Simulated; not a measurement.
## Tuning the hybrid under G0W0: BaZnPF (P4/nmm)

Aim: G0W0 for BaZnPF (P4/nmm) as the exact-exchange fraction of the start is raised.

Program: an electronic-structure code. Level of theory: G0W0 on a series of starts, plane waves, PAW. Results are calculated unless marked as measured.

### 1. Set-up

It takes space group P4/nmm (No. 129, tetragonal). The conventional cell has a = 4.156 Å, b = 4.156 Å, c = 9.457 Å, α = 90.00°, β = 90.00°, γ = 90.00°. Nearest to Ba lie 4 F at 2.62 Å and 4 P at 3.41 Å. Nearest to Zn lie 4 P at 2.51 Å. Nearest to P lie 4 Zn at 2.51 Å and 4 Ba at 3.41 Å. F has 4 Ba at 2.62 Å nearest. Farther neighbours and most contacts between anions are not listed.

The cell and positions come from the Crystallography Open Database and are kept as given unless a step says otherwise. Spin-orbit coupling is left out unless a step names it.

### 2. Start PBE

Now the one-shot GW correction: screening in the RPA, then the self-energy of the levels asked for. This step takes PAW set soft_1 files.

This step: G0W0 on PBE, plane waves, PAW; PAW set soft_1.

The input, input.yaml:

```yaml
crystal:
  lattice:
    - [4.15634, 0.0, 0.0]
    - [0.0, 4.15634, 0.0]
    - [0.0, 0.0, 9.45743]
  atoms:
    - { symbol: Ba, position: [0.5, 0.0, 0.33177] }
    - { symbol: Ba, position: [0.0, 0.5, 0.66823] }
    - { symbol: Zn, position: [0.5, 0.5, 0.0] }
    - { symbol: Zn, position: [0.0, 0.0, 0.0] }
    - { symbol: P, position: [0.0, 0.5, 0.1491] }
    - { symbol: P, position: [0.5, 0.0, 0.8509] }
    - { symbol: F, position: [0.5, 0.5, 0.5] }
    - { symbol: F, position: [0.0, 0.0, 0.5] }
kpoints:
  mp_grid: { grid: [4, 4, 2] }
hamiltonian:
  xc: pbe
  pseudopotentials: { kind: paw, paw: { folder: soft_1 } }
scf:
  occupations: { method: fixed }
gw:
  n_empty_bands: 681
  ecut_chi: 150.0
  qp_bands: [v2, c2]
  qp_kpoints: band_edges
  screening: { model: contour_deformation }
```

Started as:

```console
dft run input.yaml --threads 2 --pin off --max-ram 92160MiB --backend cuda --events-out ev --progress --plain --runs-dir out --devices 1 --max-vram 13GiB
```

Numbers of over 12 decimals in the logs are rounded to 6 here.

The program printed:

```text
GPUs: using 1 of 1 available (devices: 1).
Engine: dft, x86_64-unknown-linux-gnu
Pseudopotentials: kind: paw
Pseudopotential: Ba, paw, valence charge 10, recommended cutoff 420 eV (normal), soft_1/Ba.paw
Pseudopotential: Zn, paw, valence charge 12, recommended cutoff 420 eV (normal), soft_1/Zn.paw
Pseudopotential: P, paw, valence charge 5, recommended cutoff 420 eV (normal), soft_1/P.paw
Pseudopotential: F, paw, valence charge 7, recommended cutoff 420 eV (normal), soft_1/F.paw
Functional definition: PBE
  parameter kappa = 0.804
  parameter beta = 0.066725
  exchange = pbe_x(kappa = kappa, mu = beta*pi^2/3)
  correlation = pbe_c(beta = beta)
device memory: the entry about to start is reckoned to put 1.4 GiB on a device that reports 47.2 GiB free (of which the cap on the GPU budget leaves the run 13.0 GiB)
GPU FFT provider: cuFFT
GPU libraries: cuBLAS 13.8.2, cuFFT 12.4.0, cuSOLVER 12.3.4
Crystal: 8 atoms, lattice volume = 163.379 Å³
Basis set: ecut = 420 eV, 3159 PW (Γ)
Bands: 42, of which v1, the nominal top of the filled ones, is band 34 counted from 1 (33 counted from 0)
Symmetry: 16 space group operations
Space group: P4/nmm (ITA 129), of the structure as read, at distance tolerance 5.5e-5 Å
k-points: 12 of 32
Non-local potential: Ba, projectors of the file, l = 0: 3, l = 1: 2, l = 2: 2, l = 3: 2
Non-local potential: Zn, projectors of the file, l = 0: 2, l = 1: 2, l = 2: 3, l = 3: 1
Non-local potential: P, projectors of the file, l = 0: 2, l = 1: 2, l = 2: 1
Non-local potential: F, projectors of the file, l = 0: 2, l = 1: 2, l = 2: 1
PAW form: soft (Blöchl's): semilocal exchange-correlation on the pseudo side does not see the compensation charge
PAW one-centre angular grid: Ba, 194 points (default); XC on 64 Gauss nodes
PAW one-centre angular grid: Zn, 590 points (default); XC on 64 Gauss nodes
PAW one-centre angular grid: P, 110 points (default); XC on 64 Gauss nodes
PAW one-centre angular grid: F, 110 points (default); XC on 64 Gauss nodes
Initial density: superposition of atomic densities (chi_scale 0.1, normalization cell, long waves 94 % of neutral atoms (reshape's long-wave potential 1.94 eV rms, cloud 3.22 Å wide))
Initial wavefunctions: pseudopotential atomic-orbital guess
GPU buffer pool allocated for 57600 grid points (all kernels)
GPU transforms: local potential and band sums: pruned to the plane-wave sphere, on 27×27×64
Functional: x = pbe(κ = 0.804, μ = 0.219515), c = pbe(β = 0.066725)
SCF iter   1: F=—  HF=-21730.007393 eV  |F-HF|=—  |Δ(HF+E_count)|=         —  Δρ=4.95e-1  dr2=1.13e3  ethr=3.10e-3  ⟨swp⟩=5.9  Hψ=2268  notcnv=0  defer=62
preconditioner: auto → Resta (q_TF=auto, 2.357 Å⁻¹)  ε∞=5.1  [insulator: Δε(μ)=0.047 eV  Ē_g=11.546 eV  n_scr=38 (ndim 8)  ℏωp=23.2 eV  f_vac=0.000  ε∞_Penn≈5.1]
SCF iter   2: F=—  HF=-21748.906903 eV  |F-HF|=—  |Δ(HF+E_count)|=    1.89e1  Δρ=4.05e-1  dr2=5.51e2  ethr=3.10e-3  ⟨swp⟩=8.7  Hψ=3853  notcnv=0  defer=59
SCF iter   3: F=—  HF=-21687.203526 eV  |F-HF|=—  |Δ(HF+E_count)|=    6.17e1  Δρ=1.74e-1  dr2=3.79e1  ethr=3.10e-3  ⟨swp⟩=6.3  Hψ=2124  notcnv=0  defer=61
SCF iter   4: F=—  HF=-21679.424907 eV  |F-HF|=—  |Δ(HF+E_count)|=    7.78e0  Δρ=9.70e-2  dr2=1.57e1  ethr=3.10e-3  ⟨swp⟩=3.5  Hψ=1126  notcnv=0  defer=65
SCF iter   5: F=—  HF=-21675.524377 eV  |F-HF|=—  |Δ(HF+E_count)|=    3.90e0  Δρ=1.84e-2  dr2=1.43e0  ethr=3.10e-3  ⟨swp⟩=4.0  Hψ=1270  notcnv=0  defer=61
SCF iter   6: F=—  HF=-21675.466736 eV  |F-HF|=—  |Δ(HF+E_count)|=   5.76e-2  Δρ=1.87e-2  dr2=1.31e0  ethr=2.10e-3  ⟨swp⟩=2.7  Hψ=855  notcnv=0  defer=65
SCF iter   7: F=—  HF=-21675.229168 eV  |F-HF|=—  |Δ(HF+E_count)|=   2.38e-1  Δρ=7.75e-3  dr2=2.61e-1  ethr=1.92e-3  ⟨swp⟩=3.0  Hψ=702  notcnv=0  defer=70
SCF iter   8: F=—  HF=-21675.181220 eV  |F-HF|=—  |Δ(HF+E_count)|=   4.79e-2  Δρ=3.53e-3  dr2=6.60e-2  ethr=3.84e-4  ⟨swp⟩=2.8  Hψ=743  notcnv=0  defer=72
[...]
device memory: the entry about to start is reckoned to put 4.3 GiB on a device that reports 50.4 GiB free (of which the cap on the GPU budget leaves the run 13.0 GiB)
NSCF: frozen V_eff on 12 k-points
G₀W₀ screening: q 1/12
[... further progress lines ...]
SCF converged after 14 iterations
Free energy (F): -21675.163090 eV
Harris-Foulkes:  -21675.163090 eV  (|F-HF|=8.66e-8)
Internal energy: -21675.163090 eV  (E = F + TS)
E sigma→0 (E₀):  -21675.163090 eV
Fermi energy:    8.492344 eV
--- Per-component energies (eV) ---
  E_band       = -39.176458
  E_kinetic    = 1147.524045
  E_local      = -6444.984110  (includes V_loc(G=0)·N_el)
  E_nonlocal   = 2063.862890
  E_hartree    = 2479.308278
  E_xc         = -855.529437
  E_vxc        = -681.095643  (∫ρ·V_xc dr)
  E_paw        = -15711.288806  (= ΣΔE_a)
  E_vpaw       = -1083.114505  (= ΣTr[D̂ρ^β])
  E_aug_tail   = 0.000847  (compensation charges beyond the density's cutoff)
  E_ewald      = -4354.056797
  E_smearing   = -0.000000  (= −TS)
  E_closure    = 0.000000  (closes the sum)
  Σ components = -21675.163090   (vs F -21675.163090, Δ=0.00e0)
--- Band table (eV; the first three rows and the last of 12) ---
  k-point 0: bands = [... 30 lower, 6.3017, 7.9497, 8.4923, 8.4923, 8.9169, 10.1166, 10.7925, 10.9150, ... 4 higher]
  k-point 1: bands = [... 30 lower, 6.3001, 7.6929, 8.4865, 8.4865, 9.0222, 10.2518, 10.3402, 11.4957, ... 4 higher]
  k-point 2: bands = [... 30 lower, 6.7118, 7.2571, 7.9723, 8.2658, 9.9655, 11.0607, 11.2548, 11.9465, ... 4 higher]
  k-point 11: bands = [... 30 lower, 6.0887, 6.0887, 6.1002, 6.1002, 11.1967, 11.1967, 11.7670, 11.7670, ... 4 higher]
--- G₀W₀: contour deformation, 8 samples at zero and on the imaginary axis and 2 off it, 32 q-points, 681 empty bands' worth ---
  eigenvalues of the whole cell's RPA ε∞ on this k-mesh (on a slab, of 1 + 4πα/V) = 4.5064, 10.0704, 10.0704; static W/v taken at q = 0 is 0.116403
  bands read: the sum over 715 bands ends inside a degenerate multiplet in 7 slots, whose members it reads at an even weight; the widest, k=1: bands 715 to 716 (counted from 1) at 1/2 each
  gw.qp_kpoints: band_edges: 8 of 12 stored k-points solved, in 1 pass; an edge of the gap read off the rows below is read off those points alone
    valence top: of the k-points left out ik 7 came nearest to being solved in a further pass, in band 34 (counted from 1, as in the quasiparticle table): it holds the edge there only if its correction is more favourable than any solved in that band by at least 0.808 eV; those differ by 0.057 eV
    conduction bottom: of the k-points left out ik 8 came nearest to being solved in a further pass, in band 36 (counted from 1, as in the quasiparticle table): it holds the edge there only if its correction is more favourable than any solved in that band by at least 2.112 eV; those differ by 0.158 eV
    ik  band        ε_KS         Σx   Σc(E_QP)       V_xc       Z   E_QP_lin       E_QP  E_QP is
     0    33      8.4923   -18.1331     1.4563   -16.0471  0.7533     7.8564     7.8626  root
     0    34      8.4923   -18.1331     1.4563   -16.0471  0.7533     7.8564     7.8626  root
     0    35      8.9169    -9.2376    -3.6047   -13.1019  0.7816     9.1773     9.1765  root
     0    36     10.1166    -8.7832    -3.6149   -12.5042  0.7847    10.2229    10.2227  root
     1    33      8.4865   -18.0946     1.4512   -16.0131  0.7534     7.8500     7.8562  root
     1    34      8.4865   -18.0946     1.4512   -16.0131  0.7534     7.8500     7.8562  root
     1    35      9.0222    -9.6648    -3.5974   -13.5411  0.7795     9.3020     9.3011  root
     1    36     10.2518    -8.3638    -3.7402   -12.2218  0.7839    10.3698    10.3696  root
     2    33      7.9723   -16.7989     1.5466   -14.5905  0.7505     7.3025     7.3105  root
     2    34      8.2658   -17.8492     1.5024   -15.7119  0.7523     7.6244     7.6309  root
     2    35      9.9655    -8.6408    -3.7743   -12.6309  0.7820    10.1820    10.1812  root
     2    36     11.0607    -8.1255    -4.0891   -12.4753  0.7736    11.3226    11.3215  root
     3    33      7.9942   -16.8671     1.5310   -14.6695  0.7507     7.3195     7.3275  root
     3    34      8.2448   -17.7213     1.4855   -15.5993  0.7524     7.6017     7.6083  root
[...]
10    36     11.0602    -9.1151    -3.6622   -12.9788  0.7815    11.2623    11.2617  root
    11    33      6.1002   -15.6355     2.0829   -12.8748  0.7292     5.4073     5.4226  root
    11    34      6.1002   -15.6355     2.0829   -12.8748  0.7292     5.4073     5.4226  root
    11    35     11.1967    -8.4219    -3.8399   -12.4214  0.7811    11.3567    11.3562  root
    11    36     11.1967    -8.4219    -3.8399   -12.4214  0.7811    11.3567    11.3562  root
```

Wall time 37 s (1 × NVIDIA H100 80GB HBM3 (shared by 6 runs) with 2 threads of AMD EPYC 7R13 (Zen 3), shared host); peak memory 2.7 GiB; 60 s of CPU time.

The column dr2 measures how far the density is from self-consistency, as an energy; F and HF (Harris–Foulkes) agree once it is small.

Numbers from this step:

```yaml
bands_summed: 715
rpa_eps_infinity_on_this_mesh_eigenvalues: 4.506, 10.07, 10.07
plane_waves_in_the_screening_matrix: 675
q_points_in_the_mesh: 32
g0w0_gap_on_the_mesh: 1.314 eV
k_of_the_valence_top: 0, 0, 0
k_of_the_conduction_bottom: 0, 0, 0
starting_gap_on_the_mesh: 0.4246 eV
z_at_the_valence_top: 0.7533
z_at_the_conduction_bottom: 0.7816
least_direct_g0w0_gap_on_the_computed_points: 1.314 eV
```

The gap on the mesh goes from 0.42 eV to 1.31 eV, a correction of +0.89 eV. Between the two edge states, bare exchange in place of the xc potential would open the gap by 5.95 eV, and correlation takes back 5.06 eV.

### 3. Start PBE with 5 % screened exact exchange

The share of exact exchange in the start is moved, to follow start and result together. These starts are built on PBE, whatever the semilocal base run was.

This step: G0W0 on PBE with a share 0.05 of screened exact exchange (omega 0.2078 1/A), plane waves, PAW; PAW set soft_1.

input.yaml: that of step 2 with these lines changed.

```diff
@@ -17,3 +17,6 @@
 hamiltonian:
-  xc: pbe
+  xc:
+    exchange: pbe
+    correlation: pbe
+    exx: { coeff: 0.05, omega: 0.2078 }
   pseudopotentials: { kind: paw, paw: { folder: soft_1 } }
```

The program printed:

```text
GPUs: using 1 of 1 available (devices: 1).
[...]
davidson cushion auto → on  (no smearing: the cushion is to keep the highest requested band from converging to the state above it; pin scf.eigensolver.cushion to override)
[...]
GPU FFT provider: cuFFT
GPU libraries: cuBLAS 13.8.2, cuFFT 12.4.0, cuSOLVER 12.3.4
Crystal: 8 atoms, lattice volume = 163.379 Å³
Basis set: ecut = 420 eV, 3159 PW (Γ)
Bands: 42, of which v1, the nominal top of the filled ones, is band 34 counted from 1 (33 counted from 0)
Symmetry: 16 space group operations
[...]
k-points: 12 of 32
[...]
GPU buffer pool allocated for 57600 grid points (all kernels)
[...]
SCF iter   1: F=—  HF=-21729.812031 eV  |F-HF|=—  |Δ(HF+E_count)|=         —  Δρ=4.95e-1  dr2=1.13e3  ethr=1.00e-1  ⟨swp⟩=6.8  Hψ=1942  notcnv=0
[...]
0    33      8.4029   -17.9837     1.4088   -15.9990  0.7598     7.8223     7.8270  root
     0    34      8.4029   -17.9837     1.4088   -15.9990  0.7598     7.8223     7.8270  root
     0    35      8.9848    -9.0693    -3.5990   -12.9118  0.7877     9.2290     9.2284  root
     0    36     10.1537    -8.5833    -3.6080   -12.2947  0.7906    10.2573    10.2572  root
     1    33      8.3972   -17.9480     1.4044   -15.9668  0.7598     7.8157     7.8205  root
     1    34      8.3972   -17.9480     1.4044   -15.9668  0.7598     7.8157     7.8205  root
     1    35      9.0936    -9.4931    -3.5928   -13.3477  0.7856     9.3562     9.3554  root
     1    36     10.2932    -8.2119    -3.7240   -12.0463  0.7896    10.4038    10.4036  root
[...]
11    33      5.9710   -15.5814     2.0213   -12.9501  0.7364     5.3505     5.3610  root
    11    34      5.9710   -15.5814     2.0213   -12.9501  0.7364     5.3505     5.3610  root
    11    35     11.2492    -8.3109    -3.8139   -12.2690  0.7869    11.3938    11.3934  root
    11    36     11.2492    -8.3109    -3.8139   -12.2690  0.7869    11.3938    11.3934  root
[key lines of the parts left out:]
Free energy (F): -21677.234858 eV
Fermi energy:    8.402930 eV
```

It took 89 s on 1 × NVIDIA H100 80GB HBM3 (shared by 6 runs) with 2 threads; peak memory 3.1 GiB.

This step gave:

```
bands summed                                 : 715
RPA ε∞ on this mesh (eigenvalues)            : 4.345, 9.286, 9.286
plane waves in the screening matrix          : 675
q-points in the mesh                         : 32
G0W0 gap on the mesh                         : 1.401 eV
k of the valence top                         : 0, 0, 0
k of the conduction bottom                   : 0, 0, 0
starting gap on the mesh                     : 0.5819 eV
Z at the valence top                         : 0.7598
Z at the conduction bottom                   : 0.7877
least direct G0W0 gap on the computed points : 1.401 eV
```

Against the run with 4×4×2 mesh, 681 empty bands, screening to 150 eV, PAW set soft_1 files on PBE, the gap moves by +0.09 eV, while the start moved by +0.16 eV.

### 4. Start PBE with 10 % screened exact exchange

This step: G0W0 on PBE with a share 0.1 of screened exact exchange (omega 0.2078 1/A), plane waves, PAW; PAW set soft_1.

input.yaml: that of step 3 with these lines changed.

```diff
@@ -20,3 +20,3 @@
     correlation: pbe
-    exx: { coeff: 0.05, omega: 0.2078 }
+    exx: { coeff: 0.1, omega: 0.2078 }
   pseudopotentials: { kind: paw, paw: { folder: soft_1 } }
```

The program printed:

```text
GPUs: using 1 of 1 available (devices: 1).
[...]
GPU FFT provider: cuFFT
GPU libraries: cuBLAS 13.8.2, cuFFT 12.4.0, cuSOLVER 12.3.4
Crystal: 8 atoms, lattice volume = 163.379 Å³
Basis set: ecut = 420 eV, 3159 PW (Γ)
Bands: 42, of which v1, the nominal top of the filled ones, is band 34 counted from 1 (33 counted from 0)
Symmetry: 16 space group operations
[...]
k-points: 12 of 32
[...]
1    35      9.1665    -9.3315    -3.5851   -13.1591  0.7914     9.4097     9.4090  root
     1    36     10.3348    -8.0688    -3.7061   -11.8770  0.7951    10.4370    10.4368  root
[...]
11    33      5.8409   -15.5373     1.9646   -13.0336  0.7429     5.2947     5.3018  root
    11    34      5.8409   -15.5373     1.9646   -13.0336  0.7429     5.2947     5.3018  root
    11    35     11.3016    -8.2052    -3.7874   -12.1210  0.7926    11.4303    11.4300  root
    11    36     11.3016    -8.2052    -3.7874   -12.1210  0.7926    11.4303    11.4300  root
[key lines of the parts left out:]
Free energy (F): -21679.332496 eV
Fermi energy:    8.311804 eV
```

Elapsed: 1.9 min, on 1 × NVIDIA H100 80GB HBM3 (shared by 6 runs) with 2 threads; peak memory 3 GiB.

This step gave:

* bands summed: 715
* RPA ε∞ on this mesh (eigenvalues): 4.197, 8.611, 8.611
* plane waves in the screening matrix: 675
* G0W0 gap on the mesh: 1.489 eV
* k of the valence top: 0, 0, 0
* k of the conduction bottom: 0, 0, 0
* starting gap on the mesh: 0.7424 eV
* least direct G0W0 gap on the computed points: 1.489 eV

Against the run with 4×4×2 mesh, 681 empty bands, screening to 150 eV, PAW set soft_1 files on PBE with 5 % screened exact exchange, the gap moves by +0.09 eV, while the start moved by +0.16 eV.

### 5. Start PBE with 15 % screened exact exchange

This step: G0W0 on PBE with a share 0.15 of screened exact exchange (omega 0.2078 1/A), plane waves, PAW; PAW set soft_1.

input.yaml: that of step 4 with these lines changed.

```diff
@@ -20,3 +20,3 @@
     correlation: pbe
-    exx: { coeff: 0.1, omega: 0.2078 }
+    exx: { coeff: 0.15, omega: 0.2078 }
   pseudopotentials: { kind: paw, paw: { folder: soft_1 } }
```

The program printed:

```text
GPUs: using 1 of 1 available (devices: 1).
[...]
GPU FFT provider: cuFFT
GPU libraries: cuBLAS 13.8.2, cuFFT 12.4.0, cuSOLVER 12.3.4
Crystal: 8 atoms, lattice volume = 163.379 Å³
Basis set: ecut = 420 eV, 3159 PW (Γ)
Bands: 42, of which v1, the nominal top of the filled ones, is band 34 counted from 1 (33 counted from 0)
Symmetry: 16 space group operations
[...]
k-points: 12 of 32
[...]
1    35      9.2407    -9.1784    -3.5747   -12.9747  0.7969     9.4628     9.4623  root
     1    36     10.3766    -7.9331    -3.6869   -11.7129  0.8003    10.4696    10.4694  root
[...]
11    33      5.7101   -15.5009     1.9114   -13.1240  0.7496     5.2397     5.2446  root
    11    34      5.7101   -15.5009     1.9114   -13.1240  0.7496     5.2397     5.2446  root
    11    35     11.3542    -8.1039    -3.7606   -11.9765  0.7977    11.4662    11.4660  root
    11    36     11.3542    -8.1039    -3.7606   -11.9765  0.7977    11.4662    11.4660  root
[key lines of the parts left out:]
Free energy (F): -21681.455225 eV
Fermi energy:    8.219019 eV
```

The job ended after 1.8 min (1 × NVIDIA H100 80GB HBM3 (shared by 6 runs) with 2 threads; peak memory 3 GiB).

Numbers from this step:

```
bands summed                                 : 715
RPA ε∞ on this mesh (eigenvalues)            : 4.060, 8.024, 8.024
plane waves in the screening matrix          : 675
G0W0 gap on the mesh                         : 1.576 eV
k of the valence top                         : 0, 0, 0
k of the conduction bottom                   : 0, 0, 0
starting gap on the mesh                     : 0.9059 eV
least direct G0W0 gap on the computed points : 1.576 eV
```

Against the run with 4×4×2 mesh, 681 empty bands, screening to 150 eV, PAW set soft_1 files on PBE with 10 % screened exact exchange, the gap moves by +0.09 eV, while the start moved by +0.16 eV.

[end of part 1 of 2]

[Paths, hosts, dates, memory and timing lines, banners, echoed tables and standing remarks are left out of the program output.]

[Logs are printed without paths, hosts, clocks, repeated set-up lines and the standing remarks that a program may print on its own settings, such as how far it seeks lower states.]

[Runs of the session that timed out or met a known fault of the program may be left out.]

[Cells called generated may have been cut or substituted from an entry of the Crystallography Open Database or the Materials Project.]

[Hosts, paths, dates, database ids (printed as entryN), source tags and the programs' standing remarks are cut or masked in the printed files.]
